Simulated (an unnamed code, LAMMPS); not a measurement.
# Glassy 63B2O3-37K2O (mol %) (128 atoms): where an added charge goes

Does an extra electron or hole in glassy 63B2O3-37K2O (mol %) (128 atoms) stay spread out, or do the atoms trap it?

Method: Kohn-Sham DFT, PBE, PAW (set soft_2), plane waves, in the unnamed code.

## 1. Set-up

The cell holds 128 atoms: 38 B, 22 K and 68 O. Its edges and angles: a = 12.325 Å, b = 12.325 Å, c = 12.325 Å, α = 90.0°, β = 90.0°, γ = 90.0°. 128 atoms (38 B, 22 K, 68 O) placed at random at 2.23 g/cm³, melted at 3000 K for 20 ps at fixed volume with the Buckingham and Coulomb pair potential of Guillot and Sator (Geochim. Cosmochim. Acta 71, 1249 (2007)) with the boron terms of Wang et al. (J. Non-Cryst. Solids 498, 294 (2018)). Quenched from 3000 K to 300 K at 50 K/ps and fixed volume, held 10 ps at zero pressure.

What the set-up can't give: The quench rate of 50 K/ps is many orders above laboratory rates, so the cell is likely richer in defects and strain than a real sample. The starting topology of bonds comes from the classical model, and needn't be the one that DFT or experiment would give. The Brillouin zone is sampled at Γ only, in a cell whose shortest periodic width is 12 Å.

## 2. Single point at the start

The forces at the start show how far the geometry lies from a minimum of this functional.

The input, input.yaml:

```yaml
crystal:
  lattice:
    - [12.32522, 0.0, 0.0]
    - [0.0, 12.32522, 0.0]
    - [0.0, 0.0, 12.32522]
  atoms:
    - { symbol: B, position: [0.20191, 0.09935, 0.49291] }
    - { symbol: B, position: [0.21931, 0.55969, 0.20342] }
    - { symbol: B, position: [0.84343, 0.29467, 0.51827] }
    - { symbol: B, position: [0.58451, 0.39046, 0.74383] }
    - { symbol: B, position: [0.9468, 0.51455, 0.83201] }
    - { symbol: B, position: [0.43978, 0.21496, 0.44546] }
    - { symbol: B, position: [0.91956, 0.33804, 0.92989] }
    - { symbol: B, position: [0.49301, 0.35917, 0.94858] }
    - { symbol: B, position: [0.88429, 0.52496, 0.36879] }
    - { symbol: B, position: [0.69271, 0.27967, 0.35667] }
    - { symbol: B, position: [0.75568, 0.13513, 0.19745] }
    - { symbol: B, position: [0.9939, 0.70887, 0.56352] }
    - { symbol: B, position: [0.57393, 0.46018, 0.30774] }
    - { symbol: B, position: [0.5845, 0.20861, 0.09203] }
    - { symbol: B, position: [0.5867, 0.19595, 0.62346] }
    - { symbol: B, position: [0.16952, 0.37981, 0.69101] }
    - { symbol: B, position: [0.33876, 0.27986, 0.80033] }
    - { symbol: B, position: [0.77593, 0.69704, 0.24467] }
    - { symbol: B, position: [0.80034, 0.60303, 0.53544] }
    - { symbol: B, position: [0.94324, 0.70748, 0.93784] }
    - { symbol: B, position: [0.5893, 0.63174, 0.46932] }
    - { symbol: B, position: [0.14765, 0.6062, 0.68624] }
    - { symbol: B, position: [0.01487, 0.56107, 0.09257] }
    - { symbol: B, position: [0.76608, 0.90355, 0.18093] }
    - { symbol: B, position: [0.42784, 0.4732, 0.13434] }
    - { symbol: B, position: [0.46728, 0.10772, 0.2482] }
    - { symbol: B, position: [0.6663, 0.61962, 0.06176] }
    - { symbol: B, position: [0.74284, 0.421, 0.01595] }
    - { symbol: B, position: [0.95757, 0.20108, 0.11331] }
    - { symbol: B, position: [0.30191, 0.36876, 0.52235] }
    - { symbol: B, position: [0.80412, 0.40875, 0.70346] }
    - { symbol: B, position: [0.0608, 0.27353, 0.45826] }
    [... 90 atom lines left out ...]
    - { symbol: O, position: [0.51846, 0.19982, 0.53084] }
    - { symbol: O, position: [0.94672, 0.62372, 0.85361] }
    - { symbol: O, position: [0.83595, 0.51056, 0.47604] }
    - { symbol: O, position: [0.88555, 0.66863, 0.57226] }
    - { symbol: O, position: [0.88761, 0.47385, 0.74252] }
    - { symbol: O, position: [0.93825, 0.2581, 0.84189] }
kpoints:
  mp_grid: { grid: [1, 1, 1] }
hamiltonian:
  xc: pbe
scf:
  occupations: { method: gaussian, width: 0.025 }
output:
  forces: true
```

The run is started by

```console
> dft run input.yaml --threads 4 --pin off --max-ram 8192MiB --backend cpu --events-out ev --progress --plain --runs-dir out
```

Numbers of over 12 decimals in the logs are rounded to 6 here.

Log:

```text
[...]
Pseudopotentials: kind: paw
Pseudopotential: B, paw, valence charge 3, recommended cutoff 420 eV (normal), B.paw
Pseudopotential: K, paw, valence charge 9, recommended cutoff 420 eV (normal), K.paw
Pseudopotential: O, paw, valence charge 6, recommended cutoff 420 eV (normal), O.paw
[...]
Crystal: 128 atoms, lattice volume = 1872.337 Å³
Basis set: ecut = 420 eV, 36449 PW (Γ), exchange–correlation on 180×180×180 points (8 copies of the dense FFT grid, shifted against one another)
Bands: 488, of which v1, the nominal top of the filled ones, is band 360 counted from 1 (359 counted from 0)
Symmetry: 1 space group operations
Space group: P1 (ITA 1), of the structure as read, at distance tolerance 1.2e-4 Å
k-points: 1
[...]
Initial density: superposition of atomic densities (neutral atoms: chi_scale 0, normalization atom), corrected by the library's trained network
Initial wavefunctions: pseudopotential atomic-orbital guess
[...]
SCF iter   1: F=—  HF=-78429.726663 eV  |F-HF|=—  |Δ(HF+E_count)|=         —  Δρ=4.02e-3  dr2=1.31e0  ethr=1.77e-3  ⟨swp⟩=7.0  Hψ=2218  notcnv=0  defer=114
preconditioner: auto → Resta (q_TF=auto, 2.327 Å⁻¹)  ε∞=3.3  [insulator: Δε(μ)=0.980 eV  Ē_g=14.779 eV  σ=0.025 eV  W_gap=1.00  n_scr=388 (ndim 8)  ℏωp=22.3 eV  f_vac=0.147  D(μ)=0.00/eV (n_scr^D=0)  ε∞_Penn≈3.3]
SCF iter   2: F=—  HF=-78429.491234 eV  |F-HF|=—  |Δ(HF+E_count)|=   2.35e-1  Δρ=2.36e-3  dr2=4.03e-1  ethr=1.83e-4  ⟨swp⟩=2.0  Hψ=595  notcnv=0  defer=122
SCF iter   3: F=—  HF=-78429.410764 eV  |F-HF|=—  |Δ(HF+E_count)|=   8.05e-2  Δρ=2.24e-3  dr2=1.20e-1  ethr=5.60e-5  ⟨swp⟩=4.0  Hψ=670  notcnv=0  defer=51
automatic band count: iteration 3 solves 417 bands in place of 488: the levels show a gap, and the empty bands left out lie too high to hold charge; the band table lists the bands solved (type scf.n_extra_bands for more)
SCF iter   4: F=—  HF=-78429.388252 eV  |F-HF|=—  |Δ(HF+E_count)|=   2.25e-2  Δρ=7.99e-4  dr2=1.53e-2  ethr=1.67e-5  ⟨swp⟩=3.0  Hψ=670  notcnv=0  defer=51
SCF iter   5: F=—  HF=-78429.389196 eV  |F-HF|=—  |Δ(HF+E_count)|=   9.43e-4  Δρ=6.84e-4  dr2=9.68e-3  ethr=2.12e-6  ⟨swp⟩=3.0  Hψ=795  notcnv=0  defer=51
[...]
SCF iter  12: F=—  HF=-78429.394021 eV  |F-HF|=—  |Δ(HF+E_count)|=   8.83e-7  Δρ=5.56e-6  dr2=4.86e-7  ethr=1.15e-10  ⟨swp⟩=3.0  Hψ=733  notcnv=0  defer=51
SCF iter  13: F=-78429.394021 eV  HF=-78429.394021 eV  |F-HF|=2.27e-8  |Δ(HF+E_count)|=   4.65e-8  Δρ=8.94e-7  dr2=2.02e-8  ethr=1.39e-11  ⟨swp⟩=3.0  Hψ=1478  notcnv=0
SCF 1 converged in 13 iterations: F = -78429.394021 eV  dr2 = 2.02e-8
[...]
SCF converged after 13 iterations
Free energy (F): -78429.394021 eV
Harris-Foulkes:  -78429.394021 eV  (|F-HF|=2.27e-8)
Internal energy: -78429.394021 eV  (E = F + TS)
E sigma→0 (E₀):  -78429.394021 eV
Fermi energy:    4.079260 eV
--- Per-component energies (eV) ---
[...]
Σ components = -78429.394021   (vs F -78429.394021, Δ=0.00e0)
--- Forces (eV/Å), atoms counted from 1 ---
  atom   1  B     -0.63547494    -1.57120673    -1.59437360
  atom   2  B     -0.36709778     1.11761418     0.07864915
  atom   3  B     -0.98321727     1.84242579     1.08163898
  atom   4  B     -0.83221445    -0.52531530    -0.60806709
[...]
atom 128  O     -1.48959746    -0.97290590     0.73513222
  max |Σ_I F_I| component: 5.65e-5 eV/Å
```

Wall time 24 s (4 threads of Intel Xeon Platinum 8375C at 2.90GHz (Ice Lake), shared host); peak memory 2.9 GiB; 84 s of CPU time.

The r.m.s. force at the start is 1.00 eV/Å.

## 3. Relaxation

With the cell held, the atoms are moved downhill towards a nearby minimum.

The input, input.yaml:

```yaml
crystal:
  lattice:
    - [12.32522, 0.0, 0.0]
    - [0.0, 12.32522, 0.0]
    - [0.0, 0.0, 12.32522]
  atoms:
    [... the 128 atom lines of step 2 ...]
kpoints:
  mp_grid: { grid: [1, 1, 1] }
hamiltonian:
  xc: pbe
scf:
  occupations: { method: gaussian, width: 0.025 }
output:
  forces: true
relax:
  f_tol: 0.05
  max_steps: 120
```

Log:

```text
[...]
Crystal: 128 atoms, lattice volume = 1872.337 Å³
Basis set: ecut = 420 eV, 36449 PW (Γ), exchange–correlation on 180×180×180 points (8 copies of the dense FFT grid, shifted against one another)
Bands: 488, of which v1, the nominal top of the filled ones, is band 360 counted from 1 (359 counted from 0)
Symmetry: 1 space group operations
[...]
k-points: 1
[...]
SCF iter   1: F=—  HF=-78429.726660 eV  |F-HF|=—  |Δ(HF+E_count)|=         —  Δρ=4.02e-3  dr2=1.31e0  ethr=1.77e-3  ⟨swp⟩=7.0  Hψ=2218  notcnv=0  defer=114
[...]
SCF iter   9: F=-78429.394012 eV  HF=-78429.394008 eV  |F-HF|=3.83e-6  |Δ(HF+E_count)|=   3.66e-5  Δρ=2.56e-5  dr2=1.52e-5  ethr=7.32e-9  ⟨swp⟩=5.0  Hψ=1179  notcnv=0
SCF 1 converged in 9 iterations: F = -78429.394012 eV  dr2 = 1.52e-5
[...]
relax step   1: F+E_penalty+E_count = -78429.39401152 eV  Δ(F+E_penalty+E_count) = +0.000e0 eV  max|allowed force component| = 3.131e0 eV/Å  Δτ_max = 0.0000 Å  (9 SCF iters, dr2 threshold 6.25e-5 eV, accepted)
[...]
relax step   2: F+E_penalty+E_count = -78436.25648264 eV  Δ(F+E_penalty+E_count) = -6.862e0 eV  max|allowed force component| = 1.919e0 eV/Å  Δτ_max = 0.1949 Å  (8 SCF iters, dr2 threshold 1.00e-4 eV, accepted)
[...]
relax step   3: F+E_penalty+E_count = -78440.72441367 eV  Δ(F+E_penalty+E_count) = -4.468e0 eV  max|allowed force component| = 1.100e0 eV/Å  Δτ_max = 0.1950 Å  (8 SCF iters, dr2 threshold 1.00e-4 eV, accepted)
relax step   4: F+E_penalty+E_count = -78443.29131776 eV  Δ(F+E_penalty+E_count) = -2.567e0 eV  max|allowed force component| = 1.028e0 eV/Å  Δτ_max = 0.1950 Å  (7 SCF iters, dr2 threshold 1.00e-4 eV, accepted)
relax step   5: F+E_penalty+E_count = -78444.90034017 eV  Δ(F+E_penalty+E_count) = -1.609e0 eV  max|allowed force component| = 9.000e-1 eV/Å  Δτ_max = 0.1905 Å  (7 SCF iters, dr2 threshold 1.00e-4 eV, accepted)
relax step   6: F+E_penalty+E_count = -78445.92118468 eV  Δ(F+E_penalty+E_count) = -1.021e0 eV  max|allowed force component| = 7.354e-1 eV/Å  Δτ_max = 0.1908 Å  (7 SCF iters, dr2 threshold 1.00e-4 eV, accepted)
relax step   7: F+E_penalty+E_count = -78446.76267989 eV  Δ(F+E_penalty+E_count) = -8.415e-1 eV  max|allowed force component| = 5.701e-1 eV/Å  Δτ_max = 0.2000 Å  (7 SCF iters, dr2 threshold 1.00e-4 eV, accepted)
relax step   8: F+E_penalty+E_count = -78447.42721842 eV  Δ(F+E_penalty+E_count) = -6.645e-1 eV  max|allowed force component| = 3.354e-1 eV/Å  Δτ_max = 0.1949 Å  (7 SCF iters, dr2 threshold 1.00e-4 eV, accepted)
relax step   9: F+E_penalty+E_count = -78447.88890321 eV  Δ(F+E_penalty+E_count) = -4.617e-1 eV  max|allowed force component| = 7.021e-1 eV/Å  Δτ_max = 0.1923 Å  (7 SCF iters, dr2 threshold 3.89e-5 eV, accepted)
relax step  10: F+E_penalty+E_count = -78448.29752972 eV  Δ(F+E_penalty+E_count) = -4.086e-1 eV  max|allowed force component| = 3.645e-1 eV/Å  Δτ_max = 0.2000 Å  (7 SCF iters, dr2 threshold 1.00e-4 eV, accepted)
relax step  11: F+E_penalty+E_count = -78448.59287929 eV  Δ(F+E_penalty+E_count) = -2.953e-1 eV  max|allowed force component| = 2.663e-1 eV/Å  Δτ_max = 0.1934 Å  (7 SCF iters, dr2 threshold 3.58e-5 eV, accepted)
relax step  12: F+E_penalty+E_count = -78448.80529791 eV  Δ(F+E_penalty+E_count) = -2.124e-1 eV  max|allowed force component| = 2.514e-1 eV/Å  Δτ_max = 0.2000 Å  (7 SCF iters, dr2 threshold 1.91e-5 eV, accepted)
relax step  13: F+E_penalty+E_count = -78448.98284062 eV  Δ(F+E_penalty+E_count) = -1.775e-1 eV  max|allowed force component| = 1.745e-1 eV/Å  Δτ_max = 0.1951 Å  (7 SCF iters, dr2 threshold 3.37e-5 eV, accepted)
relax step  14: F+E_penalty+E_count = -78449.12551215 eV  Δ(F+E_penalty+E_count) = -1.427e-1 eV  max|allowed force component| = 3.642e-1 eV/Å  Δτ_max = 0.1955 Å  (7 SCF iters, dr2 threshold 1.47e-5 eV, accepted)
relax step  15: F+E_penalty+E_count = -78449.18410485 eV  Δ(F+E_penalty+E_count) = -5.859e-2 eV  max|allowed force component| = 7.992e-1 eV/Å  Δτ_max = 0.1972 Å  (7 SCF iters, dr2 threshold 6.39e-5 eV, accepted)
relax step  16: F+E_penalty+E_count = -78449.35195621 eV  Δ(F+E_penalty+E_count) = -1.679e-1 eV  max|allowed force component| = 2.760e-1 eV/Å  Δτ_max = 0.2000 Å  (7 SCF iters, dr2 threshold 1.00e-4 eV, accepted)
relax step  17: F+E_penalty+E_count = -78449.43821966 eV  Δ(F+E_penalty+E_count) = -8.626e-2 eV  max|allowed force component| = 3.434e-1 eV/Å  Δτ_max = 0.1615 Å  (7 SCF iters, dr2 threshold 9.09e-6 eV, accepted)
relax step  18: F+E_penalty+E_count = -78449.55399579 eV  Δ(F+E_penalty+E_count) = -1.158e-1 eV  max|allowed force component| = 2.565e-1 eV/Å  Δτ_max = 0.2000 Å  (7 SCF iters, dr2 threshold 1.41e-5 eV, accepted)
relax step  19: F+E_penalty+E_count = -78449.65365260 eV  Δ(F+E_penalty+E_count) = -9.966e-2 eV  max|allowed force component| = 3.166e-1 eV/Å  Δτ_max = 0.1944 Å  (7 SCF iters, dr2 threshold 3.67e-5 eV, accepted)
relax step  20: F+E_penalty+E_count = -78449.74699278 eV  Δ(F+E_penalty+E_count) = -9.334e-2 eV  max|allowed force component| = 3.391e-1 eV/Å  Δτ_max = 0.1450 Å  (7 SCF iters, dr2 threshold 5.59e-5 eV, accepted)
relax step  21: F+E_penalty+E_count = -78449.89958357 eV  Δ(F+E_penalty+E_count) = -1.526e-1 eV  max|allowed force component| = 4.530e-1 eV/Å  Δτ_max = 0.1948 Å  (7 SCF iters, dr2 threshold 1.00e-4 eV, accepted)
relax step  22: F+E_penalty+E_count = -78450.05138734 eV  Δ(F+E_penalty+E_count) = -1.518e-1 eV  max|allowed force component| = 6.835e-1 eV/Å  Δτ_max = 0.1999 Å  (7 SCF iters, dr2 threshold 1.00e-4 eV, accepted)
relax step  23: F+E_penalty+E_count = -78450.24982348 eV  Δ(F+E_penalty+E_count) = -1.984e-1 eV  max|allowed force component| = 5.480e-1 eV/Å  Δτ_max = 0.1971 Å  (7 SCF iters, dr2 threshold 1.00e-4 eV, accepted)
relax step  24: F+E_penalty+E_count = -78450.45959249 eV  Δ(F+E_penalty+E_count) = -2.098e-1 eV  max|allowed force component| = 6.728e-1 eV/Å  Δτ_max = 0.1917 Å  (6 SCF iters, dr2 threshold 1.00e-4 eV, accepted)
[...]
relax step  33: F+E_penalty+E_count = -78451.96859010 eV  Δ(F+E_penalty+E_count) = -4.655e-2 eV  max|allowed force component| = 1.865e-1 eV/Å  Δτ_max = 0.1082 Å  (7 SCF iters, dr2 threshold 8.65e-6 eV, accepted)
relax step  34: F+E_penalty+E_count = -78452.02302838 eV  Δ(F+E_penalty+E_count) = -5.444e-2 eV  max|allowed force component| = 3.450e-1 eV/Å  Δτ_max = 0.1921 Å  (7 SCF iters, dr2 threshold 3.42e-5 eV, accepted)
relax step  35: F+E_penalty+E_count = -78452.08645464 eV  Δ(F+E_penalty+E_count) = -6.343e-2 eV  max|allowed force component| = 4.944e-1 eV/Å  Δτ_max = 0.1955 Å  (7 SCF iters, dr2 threshold 1.00e-4 eV, accepted)
relax step  36: F+E_penalty+E_count = -78452.16475150 eV  Δ(F+E_penalty+E_count) = -7.830e-2 eV  max|allowed force component| = 4.319e-1 eV/Å  Δτ_max = 0.1950 Å  (7 SCF iters, dr2 threshold 1.00e-4 eV, accepted)
relax step  37: F+E_penalty+E_count = -78452.22424435 eV  Δ(F+E_penalty+E_count) = -5.949e-2 eV  max|allowed force component| = 3.488e-1 eV/Å  Δτ_max = 0.2000 Å  (7 SCF iters, dr2 threshold 1.00e-4 eV, accepted)
relax step  38: F+E_penalty+E_count = -78452.33071991 eV  Δ(F+E_penalty+E_count) = -1.065e-1 eV  max|allowed force component| = 1.608e-1 eV/Å  Δτ_max = 0.1140 Å  (6 SCF iters, dr2 threshold 7.93e-5 eV, accepted)
relax step  39: F+E_penalty+E_count = -78452.23599021 eV  Δ(F+E_penalty+E_count) = +9.473e-2 eV  max|allowed force component| = 3.875e-1 eV/Å  Δτ_max = 0.2000 Å  (8 SCF iters, dr2 threshold 5.50e-6 eV, rejected (line search))
relax step  40: F+E_penalty+E_count = -78452.36686483 eV  Δ(F+E_penalty+E_count) = -3.614e-2 eV  max|allowed force component| = 1.400e-1 eV/Å  Δτ_max = 0.0715 Å  (10 SCF iters, accepted)
relax step  41: F+E_penalty+E_count = -78452.37238096 eV  Δ(F+E_penalty+E_count) = -5.516e-3 eV  max|allowed force component| = 1.216e-1 eV/Å  Δτ_max = 0.1000 Å  (7 SCF iters, dr2 threshold 4.17e-6 eV, accepted)
relax step  42: F+E_penalty+E_count = -78452.38202798 eV  Δ(F+E_penalty+E_count) = -9.647e-3 eV  max|allowed force component| = 6.831e-2 eV/Å  Δτ_max = 0.0524 Å  (5 SCF iters, dr2 threshold 1.11e-5 eV, accepted)
relax step  43: F+E_penalty+E_count = -78452.31712511 eV  Δ(F+E_penalty+E_count) = +6.490e-2 eV  max|allowed force component| = 2.342e-1 eV/Å  Δτ_max = 0.2000 Å  (10 SCF iters, rejected (line search))
[...]
relax step  44: F+E_penalty+E_count = -78452.38807315 eV  Δ(F+E_penalty+E_count) = -6.045e-3 eV  max|allowed force component| = 4.344e-2 eV/Å  Δτ_max = 0.0464 Å  (10 SCF iters, accepted)
SCF converged after 10 iterations
Free energy (F): -78452.388073 eV
[...]
Internal energy: -78452.388073 eV  (E = F + TS)
E sigma→0 (E₀):  -78452.388073 eV
Fermi energy:    4.473408 eV
[...]
--- Forces (eV/Å), atoms counted from 1 ---
  atom   1  B     -0.02759996    -0.01183268     0.02348479
  atom   2  B     -0.01168869     0.00293166     0.00054071
  atom   3  B      0.00697125    -0.00245703    -0.00381099
  atom   4  B     -0.00169782    -0.01688662     0.01500908
  atom   5  B      0.00881671     0.00616335     0.00389638
  atom   6  B      0.00440466    -0.00667469     0.00256086
  atom   7  B      0.00556419     0.00113096     0.00639612
  atom   8  B      0.00395997     0.00906698    -0.00727765
  atom   9  B      0.01143910    -0.00609905     0.00819384
  atom  10  B      0.01249223    -0.00839812     0.00241409
  atom  11  B      0.00879770    -0.00206203    -0.00624014
  atom  12  B     -0.01136229    -0.00042243    -0.00236980
  atom  13  B     -0.00843751     0.01091044    -0.01344235
  atom  14  B      0.00930421    -0.00604229    -0.00763854
[...]
atom 127  O     -0.01111846     0.00663298    -0.00600317
  atom 128  O     -0.00192505    -0.00389177    -0.01028033
  max |Σ_I F_I| component: 2.30e-5 eV/Å
--- Relaxed structure (44 steps of the walk, 42 accepted, 0 SCFs on fresh bases) ---
  F+E_penalty+E_count = -78452.38807315 eV   max|allowed force component| = 4.344e-2 eV/Å
  atoms:
    - { symbol: B, position: [0.168503, 0.124714, 0.477144] }
    - { symbol: B, position: [0.178751, 0.642986, 0.231766] }
    - { symbol: B, position: [0.857148, 0.401934, 0.477203] }
    - { symbol: B, position: [0.592809, 0.321670, 0.746452] }
[...]
- { symbol: O, position: [0.906870, 0.316437, 0.813803] }
```

Wall time 11 min (4 threads); peak memory 2.9 GiB.

The relaxation converged after 44 steps, 23.0 eV below its start, with a largest force component of 0.043 eV/Å.

[end of part 1 of 4]

[Logs are printed without paths, hosts, clocks, repeated set-up lines and the standing remarks that a program may print on its own settings, such as how far it seeks lower states.]

[Hosts, paths, dates, database ids (printed as entryN), source tags and the programs' standing remarks are cut or masked in the printed files.]
